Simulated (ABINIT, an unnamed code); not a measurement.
# BaMg2Sb2 (P-3m1): changed settings of a GW run in ABINIT

A base run on BaMg2Sb2 (P-3m1), then changed inputs.

Main program and level: ABINIT 10.8.3; LDA and many-body steps on it, plane waves.

## 1. Starting point

It takes space group P-3m1 (No. 164, trigonal). Conventional cell: a = 4.770 Å, b = 4.770 Å, c = 8.100 Å, α = 90.00°, β = 90.00°, γ = 120.00°. Ba has 6 Sb at 3.51 Å nearest. Nearest to Mg lie 4 Sb at 2.89 Å. Sb has 4 Mg at 2.89 Å and 3 Ba at 3.51 Å nearest. Farther neighbours are not listed.

The cell and positions come from the Crystallography Open Database and are kept as given unless a step says otherwise. Spin-orbit coupling is left out unless a step names it.

## 2. Screening, 3×3×1 mesh, 143 bands, screening to 114.3 eV

This step: ABINIT 10.8.3; RPA screening on LDA, plane waves, norm-conserving pseudopotentials.

The RPA dielectric matrix is built and inverted for each q.

run.abi

```
acell 3*1.0 Angstrom
rprim 
  4.770000000028 -0.000000000006 0.000000000000
  -2.385000000008 4.130941176079 0.000000000000
  0.000000000000 0.000000000000 8.100000000000
ntypat 3
znucl 56 12 51
natom 5
typat 1 2 2 3 3
xred 
  0.000000000000 0.000000000000 0.000000000000
  0.333333333333 0.666666666667 0.624700000000
  0.666666666667 0.333333333333 0.375300000000
  0.333333333333 0.666666666667 0.268000000000
  0.666666666667 0.333333333333 0.732000000000
pp_dirpath "pseudos"
pseudos "Ba.upf, Mg.upf, Sb.upf"
ecut 40
ngkpt 3 3 1
nshiftk 1
shiftk 0 0 0
kptopt 1
chksymbreak 0
istwfk *1
occopt 1
irdwfk 1
optdriver 3
nband 143
ecuteps 4.2
inclvkb 2
awtr 1
symchi 1
indata_prefix "in"
outdata_prefix "out"
tmpdata_prefix "tmp"
```

Command:

```
$ OMP_NUM_THREADS=1 mpirun -n 4 abinit run.abi > log
```

Output:

```text
.Version 10.8.3 of ABINIT. v10.8.2 released Aug 2026.

 Symmetries : space group P-3 m 1 (#164); Bravais hP (primitive hexag.)
[... echo of the input left out ...]
== DATASET  1 ==================================================================
-   mpi_nproc: 4, omp_nthreads: 1 (-1 if OMP is not activated)

--- !DatasetInfo
iteration_state: {dtset: 1, }
dimensions: {natom: 5, nkpt: 3, mband: 143, nsppol: 1, nspinor: 1, nspden: 1, mpw: 13038, }
cutoff_energies: {ecut:  40.0, pawecutdg:  -1.0, }
electrons: {nelect:   7.60000000E+01, charge:   0.00000000E+00, occopt:   1.00000000E+00, tsmear:   1.00000000E-02, }

 SCREENING: Calculation of the susceptibility and dielectric matrices

 Based on a program developped by R.W. Godby, V. Olevano, G. Onida, and L. Reining.
 Incorporated in ABINIT by V. Olevano, G.-M. Rignanese, and M. Torrent.
.Using double precision arithmetic ; gwpc =  8

[... cell and pseudopotentials left out ...]
--------------------------------------------------------------------------------

 ==== K-mesh for the wavefunctions ====
 Number of points in the irreducible wedge :     3
[... list of points left out ...]
 Together with 12 symmetry operations and time-reversal symmetry
 yields     9 points in the full Brillouin Zone.

 ==== Q-mesh for the screening function ====
 Number of points in the irreducible wedge :     3
[... list of points left out ...]
 Together with 12 symmetry operations and time-reversal symmetry
 yields     9 points in the full Brillouin Zone.

 setmesh: FFT mesh size selected  =    30x   30x   60
          total number of points  =        54000

 vcoul_init : cutoff-mode = AUXILIARY_FUNCTION
 q-points for optical limit:   1
     1)      0.000010    0.000020    0.000030

- screening: taking advantage of time-reversal symmetry
- Maximum band index for partially occupied states nbvw = 38
- Remaining bands to be divided among processors   nbcw = 105
- Number of bands treated by each node ~26

 Number of electrons calculated from density =   76.0000; Expected =   76.0000
 average of density, n =  0.070561
 r_s =    1.5012
 omega_plasma =   25.6235 [eV]

 calculating chi0 at frequencies [eV] :
  1    0.000000E+00    0.000000E+00
  2    0.000000E+00    2.562347E+01

--------------------------------------------------------------------------------
  q-point number  1        q = ( 0.000000, 0.000000, 0.000000) [r.l.u.]
--------------------------------------------------------------------------------
[... chi0 elements left out ...]
 For q-point:  0.000010 0.000020 0.000030
  dielectric constant =  18.6047
  dielectric constant without local fields =  21.0173

  Average fulfillment of the sum rule on Im[epsilon] for q-point    1 :     41.01  [%]
[... wings left out ...]
  q-point number  2        q = ( 0.333333, 0.000000, 0.000000) [r.l.u.]
--------------------------------------------------------------------------------
[... chi0 elements left out ...]
  Average fulfillment of the sum rule on Im[epsilon] for q-point    2 :     43.76  [%]

 [... 1 further q-points ...]
```

Run time: 41 s. Hardware: 4 MPI ranks of Intel Xeon Platinum 8488C (Sapphire Rapids), shared host; peak memory 1.4 GiB; 2.7 min of CPU time.

This step gave:

- ε∞ with local fields, on this mesh, along the program's q direction: 18.60
- the same without local fields: 21.02
- plasma frequency: 25.62 eV
- plane waves in the screening matrix: 405

Local fields lower ε∞ by 11 %. On a Γ-centred mesh this coarse the value itself is usually too large, while a short band sum pulls it down.

## 3. Base

The self-energy is evaluated for the states that the input lists, and the levels follow from it, in one-shot runs by the linearised quasiparticle equation.

This step: G0W0 on LDA, plane waves, norm-conserving pseudopotentials.

run.abi: that of step 2 with these lines changed.

```diff
@@ -26,8 +26,17 @@
 irdwfk 1
-optdriver 3
+optdriver 4
 nband 143
+gwcalctyp 0
+ecutsigx 40
+symsigma 1
+nkptgw 2
+kptgw 
+  0.0000000000 0.0000000000 0.0000000000
+  0.3333333333 0.0000000000 0.0000000000
+bdgw 
+  37 40
+  37 40
 ecuteps 4.2
-inclvkb 2
-awtr 1
-symchi 1
+irdscr 1
+ppmodel 1
 indata_prefix "in"
```

Output:

```text
.Version 10.8.3 of ABINIT. v10.8.2 released Aug 2026.

 Symmetries : space group P-3 m 1 (#164); Bravais hP (primitive hexag.)
[... echo of the input left out ...]
== DATASET  1 ==================================================================
-   mpi_nproc: 4, omp_nthreads: 1 (-1 if OMP is not activated)

--- !DatasetInfo
iteration_state: {dtset: 1, }
dimensions: {natom: 5, nkpt: 3, mband: 143, nsppol: 1, nspinor: 1, nspden: 1, mpw: 13038, }
cutoff_energies: {ecut:  40.0, pawecutdg:  -1.0, }
electrons: {nelect:   7.60000000E+01, charge:   0.00000000E+00, occopt:   1.00000000E+00, tsmear:   1.00000000E-02, }

 SIGMA: Calculation of the GW corrections

 Based on a program developped by R.W. Godby, V. Olevano, G. Onida, and L. Reining.
 Incorporated in ABINIT by V. Olevano, G.-M. Rignanese, and M. Torrent.
.Using double precision arithmetic ; gwpc =  8

[... cell and pseudopotentials left out ...]
--------------------------------------------------------------------------------

 ==== K-mesh for the wavefunctions ====
 Number of points in the irreducible wedge :     3
[... list of points left out ...]
 Together with 12 symmetry operations and time-reversal symmetry
 yields     9 points in the full Brillouin Zone.

 ==== Q-mesh for screening function ====
 Number of points in the irreducible wedge :     3
[... list of points left out ...]
 Together with 12 symmetry operations and time-reversal symmetry
 yields     9 points in the full Brillouin Zone.

 vcoul_init : cutoff-mode = AUXILIARY_FUNCTION
 q-points for optical limit:   1
     1)      0.000010    0.000020    0.000030
 setmesh: FFT mesh size selected  =    45x   45x   90
          total number of points  =       182250

 Number of electrons calculated from density =   76.0000; Expected =   76.0000
 average of density, n =  0.070561
 r_s =    1.5012
 omega_plasma =   25.6235 [eV]

 === KS Band Gaps ===
  >>>> For spin  1
   Minimum direct gap =   1.4211 [eV], located at k-point      :   0.0000  0.0000  0.0000
   Fundamental gap    =   1.0391 [eV], Top of valence bands at :   0.0000  0.0000  0.0000
                                       Bottom of conduction at :   0.3333  0.0000  0.0000
 SIGMA fundamental parameters:
 PLASMON POLE MODEL  1
 number of plane-waves for SigmaX                12973
 number of plane-waves for SigmaC and W            405
 number of plane-waves for wavefunctions         12973
 number of bands                                   143
 number of independent spin polarizations            1
 number of spinorial components                      1
 number of k-points in IBZ                           3
 number of q-points in IBZ                           3
 number of symmetry operations                      12
 number of k-points in BZ                            9
 number of q-points in BZ                            9
 number of frequencies for dSigma/dE                 9
 frequency step for dSigma/dE [eV]                0.25
 number of omega for Sigma on real axis              0
 max omega for Sigma on real axis  [eV]           0.00
 zcut for avoiding poles [eV]                     0.10

 EPSILON^-1 parameters (SCR file):
 dimension of the eps^-1 matrix on file            405
 dimension of the eps^-1 matrix used               405
 number of plane-waves for wavefunctions         12973
 number of bands                                   143
 number of q-points in IBZ                           3
 number of frequencies                               2
 number of real frequencies                          1
 number of imag frequencies                          1

 matrix elements of self-energy operator (all in [eV])

 Perturbative Calculation

--- !SelfEnergy_ee
iteration_state: {dtset: 1, }
kpoint     : [   0.000,    0.000,    0.000, ]
spin       : 1
KS_gap     :    1.421
QP_gap     :    2.034
Delta_QP_KS:    0.613
data: !SigmaeeData |
     Band     E0 <VxcDFT>   SigX SigC(E0)      Z dSigC/dE  Sig(E)    E-E0       E
       37   4.954 -11.883 -13.181   1.403   0.783  -0.278 -11.801   0.082   5.036
       38   4.954 -11.883 -13.181   1.403   0.783  -0.278 -11.801   0.082   5.036
       39   6.375 -10.029  -5.517  -3.634   0.792  -0.263  -9.334   0.695   7.070
       40   6.419  -9.957  -5.921  -3.314   0.789  -0.268  -9.387   0.570   6.989

--- !SelfEnergy_ee
iteration_state: {dtset: 1, }
kpoint     : [   0.333,    0.000,    0.000, ]
spin       : 1
KS_gap     :    1.883
QP_gap     :    2.268
Delta_QP_KS:    0.385
data: !SigmaeeData |
     Band     E0 <VxcDFT>   SigX SigC(E0)      Z dSigC/dE  Sig(E)    E-E0       E
       37   3.944 -11.038 -12.564   1.515   0.777  -0.287 -11.046  -0.008   3.936
       38   4.111 -11.238 -12.686   1.462   0.779  -0.284 -11.227   0.011   4.122
       39   5.993  -8.679  -4.751  -3.428   0.793  -0.261  -8.283   0.396   6.389
       40   7.510  -9.483  -4.982  -3.777   0.788  -0.268  -8.912   0.571   8.081

== END DATASET(S) ==============================================================
================================================================================

 -outvars: echo values of variables after computation  --------
           etotal      0.0000000000E+00
            nband         143
             nkpt           3
          spgroup         164
 [... the other variables as echoed above ...]

 Calculation completed.
```

Run time: 14 s. Hardware: 4 MPI ranks; peak memory 1.2 GiB; 55 s of CPU time.

This step gave:

```yaml
g0w0_gap_on_the_points_computed: 1.353 eV
starting_gap_on_the_mesh: 1.039 eV
k_of_the_valence_top: 0, 0, 0
k_of_the_conduction_bottom: 0.3333, 0, 0
z_at_the_valence_top: 0.783
z_at_the_conduction_bottom: 0.793
least_direct_g0w0_gap_on_the_computed_points: 1.953 eV
```

The gap on the mesh goes from 1.04 eV to 1.35 eV, a correction of +0.31 eV.

## 4. No symmetry in the self-energy

run.abi: that of step 3 with these lines changed.

```diff
@@ -30,3 +30,3 @@
 ecutsigx 40
-symsigma 1
+symsigma 0
 nkptgw 2
```

Output:

```text
.Version 10.8.3 of ABINIT. v10.8.2 released Aug 2026.

 Symmetries : space group P-3 m 1 (#164); Bravais hP (primitive hexag.)
[... echo of the input left out ...]
== DATASET  1 ==================================================================
-   mpi_nproc: 4, omp_nthreads: 1 (-1 if OMP is not activated)

--- !DatasetInfo
iteration_state: {dtset: 1, }
dimensions: {natom: 5, nkpt: 3, mband: 143, nsppol: 1, nspinor: 1, nspden: 1, mpw: 13038, }
cutoff_energies: {ecut:  40.0, pawecutdg:  -1.0, }
electrons: {nelect:   7.60000000E+01, charge:   0.00000000E+00, occopt:   1.00000000E+00, tsmear:   1.00000000E-02, }

 SIGMA: Calculation of the GW corrections

 Based on a program developped by R.W. Godby, V. Olevano, G. Onida, and L. Reining.
 Incorporated in ABINIT by V. Olevano, G.-M. Rignanese, and M. Torrent.
.Using double precision arithmetic ; gwpc =  8

[... cell and pseudopotentials left out ...]
--------------------------------------------------------------------------------

 ==== K-mesh for the wavefunctions ====
 Number of points in the irreducible wedge :     3
[... list of points left out ...]
 Together with 12 symmetry operations and time-reversal symmetry
 yields     9 points in the full Brillouin Zone.

 ==== Q-mesh for screening function ====
 Number of points in the irreducible wedge :     3
[... list of points left out ...]
 Together with 12 symmetry operations and time-reversal symmetry
 yields     9 points in the full Brillouin Zone.

 vcoul_init : cutoff-mode = AUXILIARY_FUNCTION
 q-points for optical limit:   1
     1)      0.000010    0.000020    0.000030
 setmesh: FFT mesh size selected  =    45x   45x   90
          total number of points  =       182250

 Number of electrons calculated from density =   76.0000; Expected =   76.0000
[...]
number of omega for Sigma on real axis              0
 max omega for Sigma on real axis  [eV]           0.00
 zcut for avoiding poles [eV]                     0.10

 EPSILON^-1 parameters (SCR file):
 dimension of the eps^-1 matrix on file            405
 dimension of the eps^-1 matrix used               405
 number of plane-waves for wavefunctions         12973
 number of bands                                   143
 number of q-points in IBZ                           3
 number of frequencies                               2
 number of real frequencies                          1
 number of imag frequencies                          1

 matrix elements of self-energy operator (all in [eV])

 Perturbative Calculation

--- !SelfEnergy_ee
iteration_state: {dtset: 1, }
kpoint     : [   0.000,    0.000,    0.000, ]
spin       : 1
KS_gap     :    1.421
QP_gap     :    2.034
Delta_QP_KS:    0.613
data: !SigmaeeData |
     Band     E0 <VxcDFT>   SigX SigC(E0)      Z dSigC/dE  Sig(E)    E-E0       E
       37   4.954 -11.883 -13.181   1.403   0.783  -0.278 -11.801   0.082   5.036
       38   4.954 -11.883 -13.182   1.403   0.783  -0.278 -11.801   0.082   5.036
       39   6.375 -10.029  -5.517  -3.634   0.792  -0.263  -9.334   0.695   7.070
[...]
--- !SelfEnergy_ee
iteration_state: {dtset: 1, }
kpoint     : [   0.333,    0.000,    0.000, ]
spin       : 1
KS_gap     :    1.883
QP_gap     :    2.268
Delta_QP_KS:    0.385
data: !SigmaeeData |
     Band     E0 <VxcDFT>   SigX SigC(E0)      Z dSigC/dE  Sig(E)    E-E0       E
[...]
39   5.993  -8.679  -4.751  -3.428   0.793  -0.261  -8.283   0.396   6.389
       40   7.510  -9.483  -4.982  -3.777   0.788  -0.268  -8.912   0.571   8.080

== END DATASET(S) ==============================================================
================================================================================

 -outvars: echo values of variables after computation  --------
           etotal      0.0000000000E+00
            nband         143
             nkpt           3
          spgroup         164
 [... the other variables as echoed above ...]

 Calculation completed.
```

It took 26 s on 4 MPI ranks; peak memory 1.2 GiB.

This step gave:

- G0W0 gap on the points computed: 1.353 eV
- starting gap on the mesh: 1.039 eV
- k of the valence top: 0, 0, 0
- k of the conduction bottom: 0.3333, 0, 0
- Z at the valence top: 0.783
- Z at the conduction bottom: 0.793
- least direct G0W0 gap on the computed points: 1.953 eV

Against G0W0 in ABINIT (3×3×1 mesh, 143 bands, screening to 114.3 eV, Godby-Needs plasmon pole), the gap moves by +0.000 eV.

(Continued in part 2 of 2.)

[Paths, hosts, dates, memory and timing lines, banners, echoed tables and standing remarks are left out of the program output.]

[Logs are printed without paths, hosts, clocks, repeated set-up lines and the standing remarks that a program may print on its own settings, such as how far it seeks lower states.]

[Runs of the session that timed out or met a known fault of the program may be left out.]

[Hosts, paths, dates, database ids (printed as entryN), source tags and the programs' standing remarks are cut or masked in the printed files.]

[G0W0 gaps are taken among the corrected bands and points alone; a level outside them can change the order at an edge.]

[Where the unnamed code stands beside ABINIT at settings called matched, ABINIT's density can come from a denser mesh and the files from another edition; pairs whose starting gaps differed by over 0.03 eV were left out, so agreement reads better than it is.]
